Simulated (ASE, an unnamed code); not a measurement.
# Structural relaxation of cubic perovskite-type KMgH3, displaced supercell (135 atoms), part 2 of 2

How does cubic perovskite-type KMgH3, displaced supercell (135 atoms) relax, and what do bonds, charges and levels look like afterwards?

unnamed code; Kohn-Sham DFT, PBE, PAW (set soft_2), plane waves.

The cell: 27 K, 27 Mg and 81 H. The Brillouin zone is sampled at Γ only, in a cell whose shortest periodic width is 12 Å.

So far. Step 3 (Cell and atoms relaxed): The relaxation changed the energy by -11.1 meV/atom, and atoms moved by 0.082 Å r.m.s., 0.17 Å at most.

## Step 5: Single point at the relaxed geometry

One more single point at the end of the walk gives the fuller output and checks the residual forces.

File input.yaml:

```yaml
crystal:
  lattice:
    - [12.06912, -2.0e-05, -1.0e-05]
    - [-2.0e-05, 12.06897, 0.0]
    - [-1.0e-05, 0.0, 12.06932]
  atoms:
    - { symbol: K, position: [0.99902, 0.99953, 1.0e-05] }
    - { symbol: Mg, position: [0.16566, 0.1662, 0.16669] }
    - { symbol: H, position: [0.16565, 0.16621, 2.0e-05] }
    - { symbol: H, position: [0.999, 0.16622, 0.16673] }
    - { symbol: H, position: [0.16564, 0.99954, 0.16667] }
    - { symbol: K, position: [0.99899, 0.99955, 0.33338] }
    - { symbol: Mg, position: [0.1657, 0.1662, 0.50003] }
    - { symbol: H, position: [0.16568, 0.16616, 0.33336] }
    - { symbol: H, position: [0.99902, 0.16623, 0.50005] }
    - { symbol: H, position: [0.16565, 0.99955, 0.50007] }
    - { symbol: K, position: [0.99901, 0.99955, 0.66671] }
    - { symbol: Mg, position: [0.1657, 0.16622, 0.83335] }
    - { symbol: H, position: [0.16573, 0.16625, 0.66669] }
    - { symbol: H, position: [0.99903, 0.16622, 0.83332] }
    - { symbol: H, position: [0.16572, 0.99955, 0.83333] }
    - { symbol: K, position: [0.99902, 0.33289, 2.0e-05] }
    - { symbol: Mg, position: [0.16568, 0.49954, 0.16669] }
    - { symbol: H, position: [0.16565, 0.49956, 2.0e-05] }
    - { symbol: H, position: [0.99901, 0.49955, 0.1667] }
    - { symbol: H, position: [0.16566, 0.33286, 0.1667] }
    - { symbol: K, position: [0.99902, 0.33287, 0.33336] }
    - { symbol: Mg, position: [0.16571, 0.49954, 0.50001] }
    - { symbol: H, position: [0.1657, 0.49955, 0.33334] }
    - { symbol: H, position: [0.99904, 0.49953, 0.50003] }
    - { symbol: H, position: [0.16574, 0.33286, 0.49998] }
    - { symbol: K, position: [0.99904, 0.33289, 0.6667] }
    - { symbol: Mg, position: [0.1657, 0.49955, 0.83335] }
    - { symbol: H, position: [0.16572, 0.49953, 0.66668] }
    - { symbol: H, position: [0.99902, 0.49956, 0.83333] }
    - { symbol: H, position: [0.16569, 0.33289, 0.83337] }
    - { symbol: K, position: [0.99902, 0.66622, 2.0e-05] }
    - { symbol: Mg, position: [0.16567, 0.83288, 0.16669] }
    [... 97 atom lines left out ...]
    - { symbol: H, position: [0.83237, 0.66619, 0.49999] }
    - { symbol: K, position: [0.66568, 0.6662, 0.66668] }
    - { symbol: Mg, position: [0.83235, 0.83287, 0.83335] }
    - { symbol: H, position: [0.83235, 0.83285, 0.66669] }
    - { symbol: H, position: [0.66568, 0.83289, 0.83336] }
    - { symbol: H, position: [0.83235, 0.66623, 0.83335] }
kpoints:
  mp_grid: { grid: [1, 1, 1] }
hamiltonian:
  xc: pbe
scf:
  occupations: { method: gaussian, width: 0.05 }
output:
  forces: true
  stress: true
  populations: intrinsic
  dos:
    method: { smearing: { sigma: 0.08 } }
    de: 0.1
    projected: { site_lists: { H: [H], K: [K], Mg: [Mg] } }
  eigenvalues: true
  write_density: true
  write_potential: true
  volumetric_format: npy
```

Started as:

```console
dft run input.yaml --threads 4 --pin off --max-ram 8192MiB --backend cpu --events-out ev --progress --plain --runs-dir out
```

Numbers of over 12 decimals in the logs are rounded to 6 here.

What it wrote:

```text
[...]
Crystal: 135 atoms, lattice volume = 1758.039 Å³
Basis set: ecut = 420 eV, 34457 PW (Γ), exchange–correlation on 162×162×162 points (8 copies of the dense FFT grid, shifted against one another)
Bands: 432, of which v1, the nominal top of the filled ones, is band 297 counted from 1 (296 counted from 0)
Symmetry: 1 space group operations
[...]
k-points: 1
[...]
SCF iter   1: F=—  HF=-94783.688987 eV  |F-HF|=—  |Δ(HF+E_count)|=         —  Δρ=3.47e-4  dr2=1.48e-3  ethr=1.77e-3  ⟨swp⟩=14.0  Hψ=2159  notcnv=0  defer=60
[...]
SCF iter   6: F=-94783.697592 eV  HF=-94783.697592 eV  |F-HF|=2.91e-11  |Δ(HF+E_count)|=   6.61e-8  Δρ=4.84e-7  dr2=2.96e-9  ethr=4.57e-12  ⟨swp⟩=20.0  Hψ=4256  notcnv=0
SCF 1 converged in 6 iterations: F = -94783.697592 eV  dr2 = 2.96e-9
[...]
SCF converged after 6 iterations
Free energy (F): -94783.697592 eV
[...]
Internal energy: -94783.697592 eV  (E = F + TS)
E sigma→0 (E₀):  -94783.697592 eV
Fermi energy:    4.781555 eV
[...]
--- Forces (eV/Å), atoms counted from 1 ---
  atom   1  K     -0.00010347     0.00027080     0.00027463
  atom   2  Mg     0.00018788    -0.00040245     0.00024703
  atom   3  H      0.00035446     0.00000460    -0.00014243
  atom   4  H      0.00022534    -0.00008083    -0.00052922
  atom   5  H      0.00031371     0.00000642     0.00004402
  atom   6  K      0.00048391    -0.00000029    -0.00017435
  atom   7  Mg    -0.00019324     0.00014957    -0.00026914
  atom   8  H     -0.00000481     0.00050360     0.00012913
  atom   9  H     -0.00015680    -0.00013008    -0.00000277
  atom  10  H      0.00040561    -0.00001161    -0.00045229
  atom  11  K      0.00029772     0.00000939    -0.00043074
  atom  12  Mg    -0.00047301     0.00001800     0.00008275
  atom  13  H     -0.00031313    -0.00034150     0.00003570
  atom  14  H     -0.00003464    -0.00001339     0.00035065
[...]
atom 134  H     -0.00000853     0.00001119    -0.00007306
  atom 135  H      0.00008596    -0.00038765    -0.00001702
  max |Σ_I F_I| component: 2.96e-4 eV/Å
--- Stress (GPa, compression-positive) ---
       -0.001603       0.000126       0.000063
        0.000126      -0.001011      -0.000000
        0.000063      -0.000000      -0.002391
  P = ⅓ Tr σ = -0.0017 GPa (-0.017 kbar)
--- Band table (eV) ---
[...]
--- intrinsic populations: 135 sites ---
  site symbol       q [e]
     0      K      8.3258
     1     Mg      8.5887
     2      H      1.6952
[...]
134      H      1.6952
  spilling = 0.000000 (of n_electrons = 594.000000)
```

Wall time 25 s (4 threads of Intel Xeon Platinum 8259CL at 2.50GHz (Skylake/Cascade Lake), shared host); peak memory 2.3 GiB.

Numbers from this run:

```yaml
free_energy: -94783.6976 eV
free_energy_per_atom: -702.1015 eV/atom
scf_cycles: 6
pressure: -0.001668 GPa
r_m_s_force_component: 0.00025 eV/Å
longest_force: 0.00087 eV/Å
fermi_energy: 4.782 eV
spacing_of_highest_filled_and_lowest_empty_level: 3.715 eV
```

Intrinsic-atomic-orbital charges by element:

```tsv
element	coordination	atoms	mean charge (e)	spread	least	most
H	all	81	-0.695	0	-0.695	-0.695
K	all	27	0.674	0	0.674	0.674
Mg	all	27	1.41	0	1.41	1.41
```

States in the cell by windows of 1 eV, zero at the Fermi level; the larger projections on atomic orbitals stand beside the total:

```tsv
from (eV)	to (eV)	total	H s	Mg s	K s	K p
-18	-15	0.0	0.0	0.0	0.0	0.0
-15	-14	157.5	1.3	0.5	0.4	155.4
-14	-13	4.5	0.0	0.0	0.0	4.5
-13	-8	0.0	0.0	0.0	0.0	0.0
-8	-7	2.0	0.8	0.5	0.7	0.0
-7	-6	12.0	6.1	3.1	2.4	0.4
-6	-5	24.0	14.3	6.5	2.4	0.8
-5	-4	16.0	11.3	3.3	1.0	0.3
-4	-3	85.1	78.3	1.5	2.1	0.6
-3	-2	11.0	9.8	0.3	0.4	0.0
-2	-1	12.0	11.7	0.0	0.0	0.0
-1	1	0.0	0.0	0.0	0.0	0.0
1	2	15.8	1.2	9.6	3.5	0.0
2	3	14.7	1.0	1.3	6.2	0.0
3	4	40.9	1.7	2.9	5.0	0.0
4	5	110.0	4.8	8.8	7.8	0.0
```

The curve was stored every 0.100 eV, coarse against its broadening of 0.08 eV, so these counts are rough.

The stored curve holds about 324 of the 594 electrons; the rest, give or take the few that broadening carries across the Fermi level, lie in deeper levels below its range.

The levels nearest the highest filled one (over half full), pooled over k-points and spins:

```tsv
level less the highest filled one (eV)	occupation
-1.0e-4	2
-1.0e-4	2
-1.0e-4	2
-1.0e-4	2
0	2
0	2
3.72	0
3.72	0
3.72	0
3.72	0
3.72	0
3.72	0
```

Valence density in the ac plane at fractional y = 0.166, with atoms of Mg and H within 0.2 Å of it. It is the smooth field of the valence electrons, not physical close to the nuclei.

Ten steps, logarithmic in the rise over the least value, from '0' (0 e/Å³) to '9' (21 e/Å³), each cell a mean:
```
0000133100000001232100000012321000
0000111000000000111000000001110000
1100244100111101452001111013531011
4211699511243114997112332137983123
3211588411232113786112331126872112
1000122100010000121000110001210001
0000111100000001121000000001211000
0001233200000001342100000012431000
0000133100000001232100000012321000
0000111000000000111000000001110000
1100144100111101342001111003431011
4211699511243114997112332137983123
3211588411232113786112331126872112
1000011000010000111000110001110000
0000111100000001121000000001210000
0001233200000001342100000012431000
0000133100000001232100000012321000
0000111000000000111000000001110000
1100254100111101452001111013531011
4211699511243114997112332137983123
3211588411232113786112331126872112
1000121000010000121000110001210001
0000121100000001121000000001211000
0001233200000001342100000012431000
```
Columns run along a (12.1 Å), rows up along c (12.1 Å). Atoms in or near the plane, at fractional coordinates: Mg at (0.17, 0.17), H at (0.17, 0.00), H at (0.00, 0.17), Mg at (0.17, 0.50), H at (0.17, 0.33), H at (0.00, 0.50), Mg at (0.17, 0.83), H at (0.17, 0.67), H at (0.00, 0.83), Mg at (0.50, 0.17), H at (0.50, 0.00), H at (0.33, 0.17), Mg at (0.50, 0.50), H at (0.50, 0.33) and more.

Electrostatic potential energy in the ac plane at fractional y = 0.166, with atoms of Mg and H within 0.2 Å of it. With pseudopotentials it is smooth inside the atoms' cores, unlike the true potential.

Ten even steps from '0' (-61 eV) to '9' (7 eV), each cell a mean:
```
9999977999999999879999999998689999
9999999999999999999999999999999999
9998755799999998657899999986568999
4898300489747985002798559971016896
7998511589868986214899779973127998
9999877899999998878999999998789999
9999999999999999999999999999999999
9999945999999999648999999998479999
9999977999999999869999999998689999
9999999999999999999999999999999999
9999756799999998657899999987568999
4898300489747985002798559961016896
6998511589868986214899779973127998
9999878899999998878999999998789999
9999999999999999999999999999999999
9999945999999999648999999998479999
9999977999999999879999999998689999
9999999999999999999999999999999999
9998755799999998657899999986568999
4898300489747985002798559971016896
7998512589878986214899779973127998
9999877899999998878999999998789999
9999999999999999999999999999999999
9999945999999999648999999998479999
```
Columns run along a (12.1 Å; values clipped at the 3rd and 97th percentile), rows up along c (12.1 Å). Atoms in or near the plane, at fractional coordinates: Mg at (0.17, 0.17), H at (0.17, 0.00), H at (0.00, 0.17), Mg at (0.17, 0.50), H at (0.17, 0.33), H at (0.00, 0.50), Mg at (0.17, 0.83), H at (0.17, 0.67), H at (0.00, 0.83), Mg at (0.50, 0.17), H at (0.50, 0.00), H at (0.33, 0.17), Mg at (0.50, 0.50), H at (0.50, 0.33) and more.

Mean intrinsic-atomic-orbital charges: H -0.70, K +0.67, Mg +1.41 e. The largest share in the top eV of filled states is H s (100 % of the projected weight), and in the lowest eV of empty states Mg s (63 % of the projected weight).

Local excerpt of 15 atoms (numbers count through the whole input) about H49, picked at random; x, y, z are measured from there.

```tsv
atom	x	y	z	distance (Å)	bonds	intrinsic-atomic-orbital charge (e)
H49	0.00	0.00	0.00	0.00	6	-0.70
Mg2	-2.01	0.00	0.00	2.01	6	1.41
Mg47	2.01	0.00	0.00	2.01	6	1.41
K66	0.00	2.01	2.01	2.84	12	0.67
H50	2.01	-2.01	0.00	2.84	6	-0.70
H8	-2.01	0.00	2.01	2.84	6	-0.70
K46	0.00	-2.01	-2.01	2.84	12	0.67
K51	0.00	-2.01	2.01	2.84	12	0.67
H5	-2.01	-2.01	0.00	2.84	6	-0.70
H20	-2.01	2.01	0.00	2.84	6	-0.70
K61	0.00	2.01	-2.01	2.84	12	0.67
H3	-2.01	0.00	-2.01	2.84	6	-0.70
H48	2.01	0.00	-2.01	2.84	6	-0.70
H53	2.01	0.00	2.01	2.84	6	-0.70
H65	2.01	2.01	0.00	2.85	6	-0.70
```

The column of bonds counts only the pairs H-K within 3.23 Å, H-Mg within 2.43 Å; other neighbours, such as metal atoms beside each other in a compound, aren't counted, and periodic images can show an atom twice.

## Step 6: A run with a doubtful setting

The input is spoilt on purpose; the run shows how that looks.

File input.yaml:

```yaml
crystal:
  lattice:
    - [12.075, 0.0, 0.0]
    - [0.0, 12.075, 0.0]
    - [0.0, 0.0, 12.075]
  atoms:
    [... the 135 atom lines of step 2 ...]
kpoints:
  mp_grid: { grid: [1, 1, 1] }
hamiltonian:
  xc: pbe
scf:
  occupations: { method: gaussian, width: 0.05 }
  max_iter: 100
output:
  forces: true
accuracy: 2.5
```

What it wrote:

```text
Error: YAML parse error: error: line 151 column 1: unknown variant `2.5`, expected one of low, medium, high
   --> <input>:151:1
    |
149 | output:
150 |   forces: true
151 | accuracy: 2.5
    | ^ unknown variant `2.5`, expected one of low, medium, high
```

Run time: 0.03 s. Hardware: 4 threads; peak memory 0.03 GiB.

The input was rejected at the start.

The program's message: “Error: YAML parse error: error: line 151 column 1: unknown variant `2.5`, expected one of low, medium, high”

The fault in the input: a value that the key doesn't take (accuracy = 2.5). The fix is to take out accuracy.

## Step 7: With basis.ecutrho_ratio = 9

Changed here: basis.ecutrho_ratio = 9.

input.yaml, the sections that differ from step 6:

```yaml
scf:
  occupations: { method: gaussian, width: 0.05 }
output:
  forces: true
  stress: true
  populations: true
  dos:
    method: { smearing: { sigma: 0.08 } }
    de: 0.1
    projected: { site_lists: { H: [H], K: [K], Mg: [Mg] } }
  eigenvalues: true
basis:
  ecutrho_ratio: 9
# crystal, kpoints, hamiltonian: as in step 6
# accuracy: removed
```

What it wrote:

```text
[...]
Crystal: 135 atoms, lattice volume = 1760.603 Å³
Basis set: ecut = 420 eV, 34457 PW (Γ), exchange–correlation on 250×250×250 points (8 copies of the dense FFT grid, shifted against one another)
Bands: 432, of which v1, the nominal top of the filled ones, is band 297 counted from 1 (296 counted from 0)
Symmetry: 1 space group operations
[...]
k-points: 1
[...]
SCF iter   1: F=—  HF=-94782.240664 eV  |F-HF|=—  |Δ(HF+E_count)|=         —  Δρ=5.46e-4  dr2=7.26e-3  ethr=1.77e-3  ⟨swp⟩=8.0  Hψ=2105  notcnv=0  defer=70
[...]
SCF iter   5: F=—  HF=-94782.203338 eV  |F-HF|=—  |Δ(HF+E_count)|=   2.84e-3  Δρ=8.85e-6  dr2=1.13e-6  ethr=3.75e-9  ⟨swp⟩=2.0  Hψ=572  notcnv=0  defer=90
SCF iter   6: F=-94782.203338 eV  HF=-94782.203338 eV  |F-HF|=8.16e-9  |Δ(HF+E_count)|=   5.16e-8  Δρ=1.43e-6  dr2=3.00e-8  ethr=1.68e-11  ⟨swp⟩=17.0  Hψ=2791  notcnv=0
SCF 1 converged in 6 iterations: F = -94782.203338 eV  dr2 = 3.00e-8
[...]
SCF converged after 6 iterations
Free energy (F): -94782.203338 eV
[...]
Internal energy: -94782.203338 eV  (E = F + TS)
E sigma→0 (E₀):  -94782.203338 eV
Fermi energy:    4.752591 eV
[...]
Σ components = -94782.203338   (vs F -94782.203338, Δ=0.00e0)
--- Forces (eV/Å), atoms counted from 1 ---
  atom   1  K      0.16735622    -0.03852650    -0.13655991
  atom   2  Mg     0.11931739     0.27721364    -0.59389673
  atom   3  H      0.04699950    -0.00287381    -0.03814969
  atom   4  H      0.14486433     0.06676162     0.07848015
[...]
atom 135  H      0.06398114    -0.15304338    -0.03670229
  max |Σ_I F_I| component: 1.13e-5 eV/Å
--- Stress (GPa, compression-positive) ---
        0.145724       0.007882      -0.006427
        0.007882       0.159699       0.005507
       -0.006427       0.005507       0.207390
  P = ⅓ Tr σ = 0.1709 GPa (1.709 kbar)
--- Band table (eV) ---
[...]
--- Löwdin populations: 135 sites ---
  site symbol       q [e]
     0      K      8.3361
     1     Mg      8.5735
     2      H      1.6479
[...]
134      H      1.6501
  spilling = 0.006109 (of n_electrons = 594.000000)
```

Run time: 25 s. Hardware: 4 threads; peak memory 3.4 GiB.

Geometry and reference: those of the single point at the start.

Forces differ from those of the single point at the start by 0.007 meV/Å r.m.s., 0.0036 % of their size. It took 1.3 times the reference's time (shared host, so rough).

## Step 8: What came out

```
energy change in the relaxation                  : -11.07 meV/atom
r.m.s. displacement                              : 0.082 Å
largest displacement                             : 0.175 Å
free energy per atom                             : -702.1015 eV/atom
density                                          : 1.694 g/cm³
pressure                                         : -0.001668 GPa
r.m.s. force component                           : 0.00025 eV/Å
gap (highest filled to lowest empty level) : 3.715 eV
wall time of the 4 DFT runs                      : 2.3 min
```

In words: Relaxation lowers the energy by 11.1 meV/atom and moves atoms by 0.082 Å r.m.s.; the r.m.s. force component goes from 0.20 to 2.5e-4 eV/Å, the pressure goes from 0.17 to -0.0017 GPa, and the gap from 3.48 to 3.72 eV. Displacements are taken in the final cell, so they leave out its strain. By the final cutoffs no bond was broken or made. The r.m.s. move is of the size of the random displacements put into the start (0.087 Å r.m.s. in three dimensions). The cell shrank by 0.1 % in volume. First to last step the energy falls by 1.494 eV, across changes of basis; the largest move, 0.17 Å, is that of K26. The H-K bonds go from 2.848 Å (spread 0.071) to 2.845 Å (spread 0.000). With the cutoffs above, all H atoms have 6, all K atoms have 12 and all Mg atoms have 6 bonded neighbours. Between filled and empty levels lie 3.72 eV at Γ alone; the mesh holds the band edges only if they fold onto it, so the gap at this level can be narrower or closed, while semilocal functionals tend to narrow gaps against experiment.

[Logs are printed without paths, hosts, clocks, repeated set-up lines and the standing remarks that a program may print on its own settings, such as how far it seeks lower states.]

[Hosts, paths, dates, database ids (printed as entryN), source tags and the programs' standing remarks are cut or masked in the printed files.]
